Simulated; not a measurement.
**Charge state +2 of S_P-In_B in BP (F-43m)**

Aim: the structure, spin and electronic states of S_P-In_B in BP (F-43m) with charge +2. The model is a cell of 54 host atoms with 1 P and 1 B taken out and 1 S and 1 In put in.

Calculated with an electronic-structure code; plane-wave PAW DFT, r2SCAN; relaxation and single points of a defect supercell at fixed charge in a uniform background.

## 1. Set-up

The cell holds 54 atoms: 26 B, 26 P, 1 S and 1 In. Cell: a = 9.623 Å, b = 9.623 Å, c = 9.623 Å, α = 60.0°, β = 60.0°, γ = 60.0°. It derives from BP (space group F-43m). Nearest the centre at fractional (0.292, 0.625, 0.625): In35 at 0.98 Å, S10 at 0.98 Å, P16 at 2.47 Å, P12 at 2.47 Å, P28 at 2.47 Å, B17 at 2.47 Å, B33 at 2.47 Å, B29 at 2.47 Å. The cell carries charge +2.

Coordinates:

```xyz
54
Lattice="0.0000 6.8046 6.8046 6.8046 0.0000 6.8046 6.8046 6.8046 0.0000" Properties=species:S:1:pos:R:3 pbc="T T T"
B     0.0000    0.0000    0.0000
P     3.4023    3.4023    3.4023
B     2.2682    2.2682    0.0000
P     5.6705    5.6705    3.4023
B     4.5364    4.5364    0.0000
P     7.9386    7.9386    3.4023
B     2.2682    0.0000    2.2682
P     5.6705    3.4023    5.6705
B     4.5364    2.2682    2.2682
S     7.9386    5.6705    5.6705
B     6.8046    4.5364    2.2682
P    10.2068    7.9386    5.6705
B     4.5364    0.0000    4.5364
P     7.9386    3.4023    7.9386
B     6.8046    2.2682    4.5364
P    10.2068    5.6705    7.9386
B     9.0727    4.5364    4.5364
P    12.4750    7.9386    7.9386
B     0.0000    2.2682    2.2682
P     3.4023    5.6705    5.6705
B     2.2682    4.5364    2.2682
P     5.6705    7.9386    5.6705
B     4.5364    6.8046    2.2682
P     7.9386   10.2068    5.6705
B     2.2682    2.2682    4.5364
P     5.6705    5.6705    7.9386
B     4.5364    4.5364    4.5364
P     7.9386    7.9386    7.9386
B     6.8046    6.8046    4.5364
P    10.2068   10.2068    7.9386
B     4.5364    2.2682    6.8046
P     7.9386    5.6705   10.2068
B     6.8046    4.5364    6.8046
P    10.2068    7.9386   10.2068
In    9.0727    6.8046    6.8046
P    12.4750   10.2068   10.2068
B     0.0000    4.5364    4.5364
P     3.4023    7.9386    7.9386
B     2.2682    6.8046    4.5364
P     5.6705   10.2068    7.9386
B     4.5364    9.0727    4.5364
P     7.9386   12.4750    7.9386
B     2.2682    4.5364    6.8046
P     5.6705    7.9386   10.2068
B     4.5364    6.8046    6.8046
P     7.9386   10.2068   10.2068
B     6.8046    9.0727    6.8046
P    10.2068   12.4750   10.2068
B     4.5364    4.5364    9.0727
P     7.9386    7.9386   12.4750
B     6.8046    6.8046    9.0727
P    10.2068   10.2068   12.4750
B     9.0727    9.0727    9.0727
P    12.4750   12.4750   12.4750
```

The host's dielectric constants go in as inputs: 9.31 for the electrons alone, 9.42 with the ions, computed on the host (DFPT, PBEsol, on the r2SCAN cell), and a cell off the functional's own equilibrium shifts the ionic part.

The cell's shortest repeat is 9.6 Å.

Spin is on, and the cell's moment is fixed at 1 μB.

## 2. Geometry, r2SCAN

Each atom starts 0.05 Å or so off its site in a random direction: a symmetric start keeps its symmetry, and would miss off-centre moves and Jahn–Teller distortions. Forces are taken on a 2×2×2 shifted mesh. The cell holds 2 electrons fewer than the neutral one, with a uniform background that keeps it neutral on the whole. The electron count is odd, so at least one spin is unpaired; this run locks the moment at 1 μB.

Input file qp2_M1.relax/input.yaml:

```yaml
crystal:
  lattice:
    - [0.0, 2.26818541, 2.26818541]
    - [2.26818541, 0.0, 2.26818541]
    - [2.26818541, 2.26818541, 0.0]
  atoms:
    - { symbol: B, position: [0.0, 0.0, 0.0] }
    - { symbol: P, position: [0.75, 0.75, 0.75] }
  supercell: [3, 3, 3]
  defects:
    - { substitution: { at: 9, symbol: S } }
    - { substitution: { at: 34, symbol: In } }
total_charge: 2
basis:
  ecutwfc: 500
  xc_grid: 2
hamiltonian:
  xc: r2scan
  pseudopotentials: { kind: paw, paw: { folder: soft_1 } }
kpoints:
  mp_grid: { grid: [2, 2, 2], shift: [0.5, 0.5, 0.5] }
magnetization:
  spin_polarized: true
  initial_magnetization: 1
  spin_locking: { lock_magnetization: hard }
scf:
  occupations: { method: fixed }
  max_iter: 60
output:
  forces: true
  charged_corrections:
    epsilon: 9.31
    static_epsilon: 9.42
    defect_position: [0.291667, 0.625, 0.625]
relax:
  f_tol: 0.02
  max_steps: 80
  random_displacement: { amplitude: 0.05, seed: 2425 }
checkpoint:
  write: "../qp2_M1.relax.run"
  compress: false
  write_wavefunctions: true
  write_every: 100000
```

Launch:

```
> dft run input.yaml --threads 4 --pin off --max-ram 7536MiB --backend cpu --events-out ev --progress --plain --runs-dir out
```

Numbers of over 12 decimals in the logs are rounded to 6 here.

Log:

```text
[... repeated set-up lines and file paths are left out, and long positions are rounded to six places ...]
Warning: This run holds its total moment fixed (magnetization.spin_locking.lock_magnetization: hard) and mixes its density by anderson or broyden (scf.mixing.algorithm, typed or taken by auto). [...]
Engine: dft, aarch64-unknown-linux-gnu
Pseudopotentials: kind: paw
Pseudopotential: B, paw, valence charge 3, recommended cutoff 500 eV (meta_gga), soft_1/B.paw
Pseudopotential: P, paw, valence charge 5, recommended cutoff 500 eV (meta_gga), soft_1/P.paw
Pseudopotential: S, paw, valence charge 6, recommended cutoff 500 eV (meta_gga), soft_1/S.paw
Pseudopotential: In, paw, valence charge 13, recommended cutoff 500 eV (meta_gga), soft_1/In.paw
Functional definition: r2SCAN
  parameter k0 = 0.174
  parameter k1 = 0.065
  parameter a1 = 4.9479
  exchange = r2scan_x(k0 = k0, k1 = k1, a1 = a1)
  correlation = r2scan_c
Crystal: 54 atoms, lattice volume = 630.129 Å³
Basis set: ecut = 500 eV, 16049 PW (Γ), exchange–correlation on 144×144×144 points (8 copies of the dense FFT grid, shifted against one another)
Bands: 167, of which v1, the nominal top of the filled ones, is band 113 counted from 1 (112 counted from 0)
Symmetry: 1 space group operations
k-points: 4 of 8 (time reversal used)
Non-local potential: B, projectors of the file, l = 0: 2, l = 1: 2, l = 2: 1
Non-local potential: P, projectors of the file, l = 0: 2, l = 1: 2, l = 2: 1
Non-local potential: S, projectors of the file, l = 0: 2, l = 1: 2, l = 2: 1
Non-local potential: In, projectors of the file, l = 0: 2, l = 1: 2, l = 2: 2, l = 3: 1
PAW form: soft (Blöchl's): semilocal exchange-correlation on the pseudo side does not see the compensation charge
PAW frozen core: B, regenerated for the run's functional (the file was generated under x = pbe(κ = 0.804, μ = 0.219515), c = pbe(β = 0.066725))
PAW frozen core: P, regenerated for the run's functional (the file was generated under x = pbe(κ = 0.804, μ = 0.219515), c = pbe(β = 0.066725))
PAW frozen core: S, regenerated for the run's functional (the file was generated under x = pbe(κ = 0.804, μ = 0.219515), c = pbe(β = 0.066725))
PAW frozen core: In, regenerated for the run's functional (the file was generated under x = pbe(κ = 0.804, μ = 0.219515), c = pbe(β = 0.066725))
PAW one-centre angular grid: B, 302 points (default); XC on 223 of its mesh's 2233 points in the sphere
PAW one-centre angular grid: P, 302 points (default); XC on 160 Gauss nodes
PAW one-centre angular grid: S, 302 points (default); XC on 160 Gauss nodes
PAW one-centre angular grid: In, 590 points (default); XC on 160 Gauss nodes
Initial density: superposition of atomic densities (chi_scale 0.1, normalization cell, long waves kept (reshape's long-wave potential 0.09 eV rms))
Starting moments: Σ|m| = 1 μB on 54 of 54 sites
Initial wavefunctions: pseudopotential atomic-orbital guess
Functional: x = r2scan, c = r2scan; τ floored in thin density (d = 2e-4 eV/Å³)
SCF iter   1: F=—  HF=-30367.789263 eV  |F-HF|=—  |Δ(HF+E_count)|=         —  Δρ=4.27e-2 (↑4.27e-2 ↓4.19e-2)  dr2=5.25e1  dr2_τ=1.36e0  dr2_m=6.73e-3  M=1.000 μB ∫|m|=1.001 μB  β_m=1.20  ethr=3.10e-3  ⟨swp⟩=6.9  Hψ=5167  notcnv=0  defer=402
preconditioner: auto → Resta (q_TF=auto, 2.298 Å⁻¹)  ε∞=4.3  [insulator: Δε(μ)=0.073 eV  Ē_g=12.164 eV  n_scr=136 (ndim 8)  ℏωp=22.2 eV  f_vac=0.000  ε∞_Penn≈4.3]
spin=Collinear: Resta preconditioning applied to the charge; magnetization (m = ρ↑ − ρ↓) channel mixes plain (no charge-response kernel on spin).
SCF iter   2: F=—  HF=-30360.711343 eV  |F-HF|=—  |Δ(HF+E_count)|=    7.08e0  Δρ=2.95e-2 (↑2.95e-2 ↓2.93e-2)  dr2=2.34e1  dr2_τ=4.92e-2  dr2_m=5.21e-4  M=1.000 μB ∫|m|=1.073 μB  β_m=1.20  ethr=3.10e-3  ⟨swp⟩=3.2  Hψ=2174  notcnv=0  defer=403  κ⁻¹=1.0e0(r=1)
SCF iter   3: F=—  HF=-30357.291109 eV  |F-HF|=—  |Δ(HF+E_count)|=    3.42e0  Δρ=1.07e-2 (↑1.05e-2 ↓1.07e-2)  dr2=2.65e0  dr2_τ=9.79e-3  dr2_m=7.53e-4  M=1.000 μB ∫|m|=1.137 μB  β_m=1.20  ethr=3.10e-3  ⟨swp⟩=4.8  Hψ=2013  notcnv=0  defer=419  κ⁻¹=5.8e-2(r=2)
SCF iter   4: F=—  HF=-30357.195714 eV  |F-HF|=—  |Δ(HF+E_count)|=   9.54e-2  Δρ=5.28e-3 (↑5.28e-3 ↓5.23e-3)  dr2=7.63e-1  dr2_τ=2.04e-3  dr2_m=1.75e-4  M=1.000 μB ∫|m|=1.086 μB  β_m=1.20  ethr=1.18e-3  ⟨swp⟩=2.6  Hψ=1708  notcnv=0  defer=419  κ⁻¹=7.4e-3(r=3)
SCF iter   5: F=—  HF=-30357.164660 eV  |F-HF|=—  |Δ(HF+E_count)|=   3.11e-2  Δρ=1.20e-3 (↑1.12e-3 ↓1.20e-3)  dr2=2.84e-2  dr2_τ=6.58e-4  dr2_m=4.43e-4  M=1.000 μB ∫|m|=1.053 μB  β_m=1.20  ethr=3.39e-4  ⟨swp⟩=3.6  Hψ=1908  notcnv=0  defer=420  κ⁻¹=2.9e-4(r=4)
SCF iter   6: F=—  HF=-30357.165011 eV  |F-HF|=—  |Δ(HF+E_count)|=   3.51e-4  Δρ=8.60e-4 (↑8.60e-4 ↓8.59e-4)  dr2=1.17e-2  dr2_τ=1.79e-4  dr2_m=2.20e-5  M=1.000 μB ∫|m|=1.067 μB  β_m=1.20  ethr=1.26e-5  ⟨swp⟩=3.8  Hψ=2129  notcnv=0  defer=420  κ⁻¹=1.5e-4(r=5)
SCF iter   7: F=—  HF=-30357.170009 eV  |F-HF|=—  |Δ(HF+E_count)|=   5.00e-3  Δρ=2.91e-4 (↑2.91e-4 ↓2.86e-4)  dr2=1.25e-3  dr2_τ=3.26e-5  dr2_m=1.51e-5  M=1.000 μB ∫|m|=1.078 μB  β_m=1.20  ethr=5.18e-6  ⟨swp⟩=2.1  Hψ=1890  notcnv=0  defer=420  κ⁻¹=2.5e-5(r=6)
SCF iter   8: F=—  HF=-30357.170088 eV  |F-HF|=—  |Δ(HF+E_count)|=   7.86e-5  Δρ=1.95e-4 (↑1.92e-4 ↓1.95e-4)  dr2=5.53e-4  dr2_τ=8.77e-6  dr2_m=1.48e-6  M=1.000 μB ∫|m|=1.073 μB  β_m=1.20  ethr=5.57e-7  ⟨swp⟩=2.2  Hψ=1761  notcnv=0  defer=420  κ⁻¹=7.5e-6(r=7)
SCF iter   9: F=—  HF=-30357.170370 eV  |F-HF|=—  |Δ(HF+E_count)|=   2.82e-4  Δρ=3.30e-5 (↑3.06e-5 ↓3.30e-5)  dr2=1.51e-5  dr2_τ=2.83e-7  dr2_m=8.52e-7  M=1.000 μB ∫|m|=1.070 μB  β_m=1.20  ethr=2.46e-7  ⟨swp⟩=2.1  Hψ=1883  notcnv=0  defer=420  κ⁻¹=5.0e-7(r=8)
SCF iter  10: F=—  HF=-30357.170374 eV  |F-HF|=—  |Δ(HF+E_count)|=   4.18e-6  Δρ=1.77e-5 (↑1.77e-5 ↓1.67e-5)  dr2=5.71e-6  dr2_τ=1.60e-7  dr2_m=8.19e-8  M=1.000 μB ∫|m|=1.071 μB  β_m=1.20  ethr=4.44e-9  ⟨swp⟩=5.1  Hψ=4348  notcnv=0  κ⁻¹=1.8e-7(r=8)
SCF iter  11: F=—  HF=-30357.170373 eV  |F-HF|=—  |Δ(HF+E_count)|=   1.65e-6  Δρ=6.94e-6 (↑6.94e-6 ↓5.89e-6)  dr2=6.55e-7  dr2_τ=3.96e-8  dr2_m=3.45e-8  M=1.000 μB ∫|m|=1.072 μB  β_m=1.20  ethr=2.54e-9  ⟨swp⟩=4.2  Hψ=3675  notcnv=0  κ⁻¹=2.9e-7(r=8)
SCF iter  12: F=-30357.170373 eV  HF=-30357.170373 eV  |F-HF|=4.00e-9  |Δ(HF+E_count)|=   4.90e-8  Δρ=3.58e-6 (↑3.58e-6 ↓3.56e-6)  dr2=1.59e-7  dr2_τ=9.46e-9  dr2_m=6.05e-9  M=1.000 μB ∫|m|=1.072 μB  ethr=2.91e-10  ⟨swp⟩=2.9  Hψ=2572  notcnv=0
SCF 1 converged in 12 iterations: F = -30357.170373 eV  dr2 = 1.59e-7
[...]
SCF iter   4: F=—  HF=-30366.993795 eV  |F-HF|=—  |Δ(HF+E_count)|=   1.80e-4  Δρ=2.65e-5 (↑2.65e-5 ↓1.88e-5)  dr2=1.18e-5  dr2_τ=6.23e-8  dr2_m=8.92e-7  M=1.000 μB ∫|m|=1.072 μB  β_m=1.20  ethr=1.99e-8  ⟨swp⟩=2.5  Hψ=1864  notcnv=0  defer=388  κ⁻¹=1.5e-2(r=3)
SCF iter   5: F=—  HF=-30366.993798 eV  |F-HF|=—  |Δ(HF+E_count)|=   2.40e-6  Δρ=1.52e-5 (↑1.12e-5 ↓1.52e-5)  dr2=3.07e-6  dr2_τ=8.34e-9  dr2_m=8.44e-8  M=1.000 μB ∫|m|=1.072 μB  β_m=1.20  ethr=5.24e-9  ⟨swp⟩=3.1  Hψ=2154  notcnv=0  defer=388  κ⁻¹=2.8e-3(r=4)
SCF iter   6: F=—  HF=-30366.993798 eV  |F-HF|=—  |Δ(HF+E_count)|=   2.58e-7  Δρ=5.22e-6 (↑3.00e-6 ↓5.22e-6)  dr2=3.21e-7  dr2_τ=2.08e-9  dr2_m=2.43e-8  M=1.000 μB ∫|m|=1.072 μB  β_m=1.20  ethr=1.36e-9  ⟨swp⟩=2.0  Hψ=1855  notcnv=0  defer=388  κ⁻¹=3.5e-4(r=5)
SCF iter   7: F=—  HF=-30366.993798 eV  |F-HF|=—  |Δ(HF+E_count)|=   1.25e-7  Δρ=2.06e-6 (↑1.78e-6 ↓2.06e-6)  dr2=7.55e-8  dr2_τ=2.99e-10  dr2_m=1.37e-9  M=1.000 μB ∫|m|=1.072 μB  β_m=1.20  ethr=4.44e-11  ⟨swp⟩=5.1  Hψ=4334  notcnv=0  κ⁻¹=6.1e-5(r=6)
SCF iter   8: F=—  HF=-30366.993798 eV  |F-HF|=—  |Δ(HF+E_count)|=   2.68e-8  Δρ=6.51e-7 (↑6.51e-7 ↓6.47e-7)  dr2=8.00e-9  dr2_τ=6.37e-11  dr2_m=3.52e-10  M=1.000 μB ∫|m|=1.072 μB  β_m=1.20  ethr=3.36e-11  ⟨swp⟩=4.5  Hψ=3562  notcnv=0  κ⁻¹=1.1e-5(r=7)
SCF iter   9: F=-30366.993798 eV  HF=-30366.993798 eV  |F-HF|=1.89e-10  |Δ(HF+E_count)|=   4.27e-9  Δρ=3.11e-7 (↑3.11e-7 ↓3.02e-7)  dr2=2.52e-9  dr2_τ=1.40e-11  dr2_m=2.66e-11  M=1.000 μB ∫|m|=1.072 μB  ethr=3.56e-12  ⟨swp⟩=3.0  Hψ=2420  notcnv=0
SCF 12 converged in 9 iterations: F = -30366.993798 eV  dr2 = 2.52e-9
relax step  12: F+E_penalty+E_count = -30366.99379821 eV  Δ(F+E_penalty+E_count) = +6.623e-7 eV  max|allowed force component| = 1.305e-2 eV/Å  Δτ_max = 0.0017 Å  (9 SCF iters, accepted)
NSCF: frozen V_eff on 4 k-points
the band table was solved once a step of the walk had ended and its energy, with any forces and stress, was formed, with the checks that follow a solve (8132 applications of the Hamiltonian). They found nothing against the state; [...]
iter 1 solved again at ethr=1.11e-12 eV; its pass at ethr=3.10e-3 eV (dr2=2.51e-9 eV) is discarded
SCF iter   1: F=—  HF=-30366.993798 eV  |F-HF|=—  |Δ(HF+E_count)|=         —  Δρ=3.10e-7 (↑3.10e-7 ↓3.01e-7)  dr2=2.51e-9  dr2_τ=1.40e-11  dr2_m=2.69e-11  M=1.000 μB ∫|m|=1.072 μB  β_m=1.20  ethr=1.11e-12  ⟨swp⟩=3.0  Hψ=4773  notcnv=0
SCF iter   2: F=-30366.993798 eV  HF=-30366.993798 eV  |F-HF|=1.82e-10  |Δ(HF+E_count)|=  3.20e-10  Δρ=2.28e-7 (↑2.25e-7 ↓2.28e-7)  dr2=1.43e-9  dr2_τ=6.56e-12  dr2_m=8.95e-13  M=1.000 μB ∫|m|=1.072 μB  ethr=1.11e-12  ⟨swp⟩=2.0  Hψ=1936  notcnv=0
SCF 13 converged in 2 iterations: F = -30366.993798 eV  dr2 = 1.43e-9
NSCF: frozen V_eff on 4 k-points
the band table was solved once a step of the walk had ended and its energy, with any forces and stress, was formed, with the checks that follow a solve (4981 applications of the Hamiltonian). They found nothing against the state; [...]
SCF converged after 2 iterations
Stability not checked: this state was not tested for a lower state beside it, because the mixer in use, unlike msr1, does not test its closes by its own steps (another_mixer; see scf.mixing.algorithm and scf.lower_state_search)
Magnetization: 1.0000 μB (113.0000 up, 112.0000 down)
Absolute magnetization: 1.0749 μB (∫|ρ↑−ρ↓|, with the PAW one-centre terms)
Spin contamination: 0.0013 ħ² per cell (⟨S²⟩ above its minimum at these occupations)
Per-site moments (μB) at R_I (Å): [(0.00248484, 0.806409), (0.023947, 0.797421), (0.00267344, 0.806968), [... 51 left out ...]
Free energy (F): -30366.993798 eV
Harris-Foulkes:  -30366.993798 eV  (|F-HF|=1.82e-10)
Internal energy: -30366.993798 eV  (E = F + TS)
E sigma→0 (E₀):  -30366.993798 eV
Fermi energy:    9.808750 (↑ 9.682364, ↓ 9.808750) eV
--- Per-component energies (eV) ---
  E_band       = 519.504338
  E_kinetic    = 3459.514041
  E_local      = -2978.596367  (includes V_loc(G=0)·N_el)
  E_nonlocal   = 1370.349812
  E_hartree    = 1048.454823
  E_xc         = -2845.115860
  E_vxc        = -3003.910993  (∫ρ·V_xc dr)
  E_paw        = -21638.552250  (= ΣΔE_a)
  E_vpaw       = -563.259408  (= ΣTr[D̂ρ^β])
  E_aug_tail   = -0.000066  (compensation charges beyond the density's cutoff)
  E_vtau       = 138.497655  (kinetic-family band-sum trace: ∫τ·v_τ [+ j·A + Jᵃ·Aᵃ] dr)
  E_ewald      = -8781.062318
  E_core_change = -1.985613  (= ΣΔE_core)
  E_smearing   = -0.000000  (= −TS)
  E_closure    = 0.000000  (closes the sum)
  E_deformation_potential = 33.344633  (in the stress; not in F)
  Σ components = -30366.993798   (vs F -30366.993798, Δ=0.00e0)
--- Forces (eV/Å), atoms counted from 1 ---
  atom   1  B     -0.00012492    -0.00002920     0.00019582
  atom   2  P     -0.00404594     0.00217730    -0.00177637
  [... 2 atoms left out ...]
  atom   5  B      0.00578698    -0.00583278     0.00062991
  [... 4 atoms left out ...]
  atom  10  S     -0.01303867     0.00225289     0.00333983
  [... 1 atom left out ...]
  atom  12  P     -0.00469974     0.00669794    -0.00158714
  atom  13  B      0.00159973    -0.00515639    -0.00124333
  [... 2 atoms left out ...]
  atom  16  P     -0.00686858     0.00579875    -0.00108514
  atom  17  B      0.00351880    -0.00369883    -0.00228202
  [... 10 atoms left out ...]
  atom  28  P     -0.00826908     0.00483432     0.00041385
  atom  29  B      0.00272390    -0.00454526     0.00180582
  [... 3 atoms left out ...]
  atom  33  B      0.00335842     0.00193736    -0.00528761
  [... 1 atom left out ...]
  atom  35  In     0.00990315    -0.00696476     0.00488342
  [... 19 atoms left out ...]
  max |Σ_I F_I| component: 2.69e-3 eV/Å
--- Charged-cell corrections in eV (Makov–Payne, q = +2.000 e, ε = 9.420) ---
  F (periodic)     = -30366.993798  (uncorrected; the corrections below are reported, never added to it)
  E_corr1          = +1.029977  (monopole, q²α_M/2εL)
  F Makov-Payne    = -30365.963822  (F + E_corr1; no measured alignment; for a localised charge, not one spread in a band: unchecked)
  no potential alignment in this run, which stands beside a crystal: run the host's input off dft write-host-input, and read the two finished runs by dft place-levels (neither reads a slab, a wire or a sheet, whose cell leaves a vacuum)
--- Band table (eV; the first three rows and the last of 8) ---
  k-point 0 ↑: bands = ["-7.6757", "-6.5026", "-6.1433", "-6.1332", [... 159 left out ...] "15.6932", "16.1491", "16.1590", "16.1630"]
  k-point 1 ↑: bands = ["-7.6558", "-6.3071", "-6.1405", "-6.1092", [... 159 left out ...] "15.9759", "16.0475", "16.0785", "16.1242"]
  [... further k-points left out ...]
--- Relaxed structure (12 steps of the walk, 12 accepted, 0 SCFs on fresh bases) ---
  F+E_penalty+E_count = -30366.99379821 eV   max|allowed force component| = 1.305e-2 eV/Å
  atoms:
    - { symbol: B, position: [7.700173511614481e-5, 0.000656, -7.882880527401839e-5] }
    - { symbol: P, position: [0.250412, 0.250820, 0.249445] }
    [... 2 atoms left out ...]
    - { symbol: B, position: [-0.005481, 0.004091, 0.667537] }
    [... 4 atoms left out ...]
    - { symbol: S, position: [0.238031, 0.571688, 0.570681] }
    [... 1 atom left out ...]
    - { symbol: P, position: [0.234470, 0.568581, 0.962461] }
    - { symbol: B, position: [-0.005737, 0.668001, 0.004094] }
    [... 2 atoms left out ...]
    - { symbol: P, position: [0.234477, 0.963883, 0.567150] }
    - { symbol: B, position: [-0.006248, 0.667743, 0.666996] }
    [... 10 atoms left out ...]
    - { symbol: P, position: [0.629813, 0.568562, 0.567149] }
    - { symbol: B, position: [0.334577, 0.326839, 0.667055] }
    [... 3 atoms left out ...]
    - { symbol: B, position: [0.334546, 0.667792, 0.326140] }
    [... 1 atom left out ...]
    - { symbol: In, position: [0.337480, 0.669882, 0.669726] }
    [... 19 atoms left out ...]
```

Elapsed: 13 min, on 4 threads of Arm Neoverse V1, shared host; peak memory 3.7 GiB.

Relaxation path:

```csv
step,energy less that of the first step (eV),largest force component (eV/Å)
1,0.0000,10.6909
2,-7.3057,3.8095
3,-9.7819,0.3359
4,-9.8147,0.1840
5,-9.8213,0.0971
6,-9.8233,0.0256
7,-9.8234,0.0128
8,-9.8234,0.0022
9,-9.8234,0.0017
10,-9.8234,0.0017
11,-9.8234,0.0057
12,-9.8234,0.0131
```

The atoms that moved most (Å, from the sites as typed, ahead of the random displacement, the mean shift of all atoms taken out):

```csv
atom,dx,dy,dz,length
P16,0.210,-0.217,0.208,0.367
P12,0.210,0.204,-0.213,0.362
P28,-0.212,0.205,0.208,0.361
S10,-0.167,-0.169,-0.168,0.291
In35,0.041,0.047,0.043,0.076
B29,-0.043,0.010,-0.043,0.062
B33,-0.043,-0.042,0.009,0.061
B17,0.008,-0.042,-0.043,0.060
```

The largest force component ends at 0.0131 eV/Å, within the tolerance of 0.02 eV/Å. The energy fell by 9.82 eV, counted from the randomly displaced start.

The atoms nearest to the centre after the run:

```csv
atom,distance (Å)
In35,1.064
S10,1.267
B17,2.526
B29,2.527
B33,2.532
P12,2.809
P28,2.814
P16,2.818
```

(Continued in part 2 of 2.)

[Logs are printed without paths, hosts, clocks, repeated set-up lines and the standing remarks that a program may print on its own settings, such as how far it seeks lower states.]

[Hosts, paths, dates, database ids (printed as entryN), source tags and the programs' standing remarks are cut or masked in the printed files.]

[A defect's name tells the site on which it was built; relaxed atoms can leave that site.]

[For some hosts the program warned that the k-mesh of the response run may be too coarse for force constants and the static dielectric constant; such warnings are not shown here.]
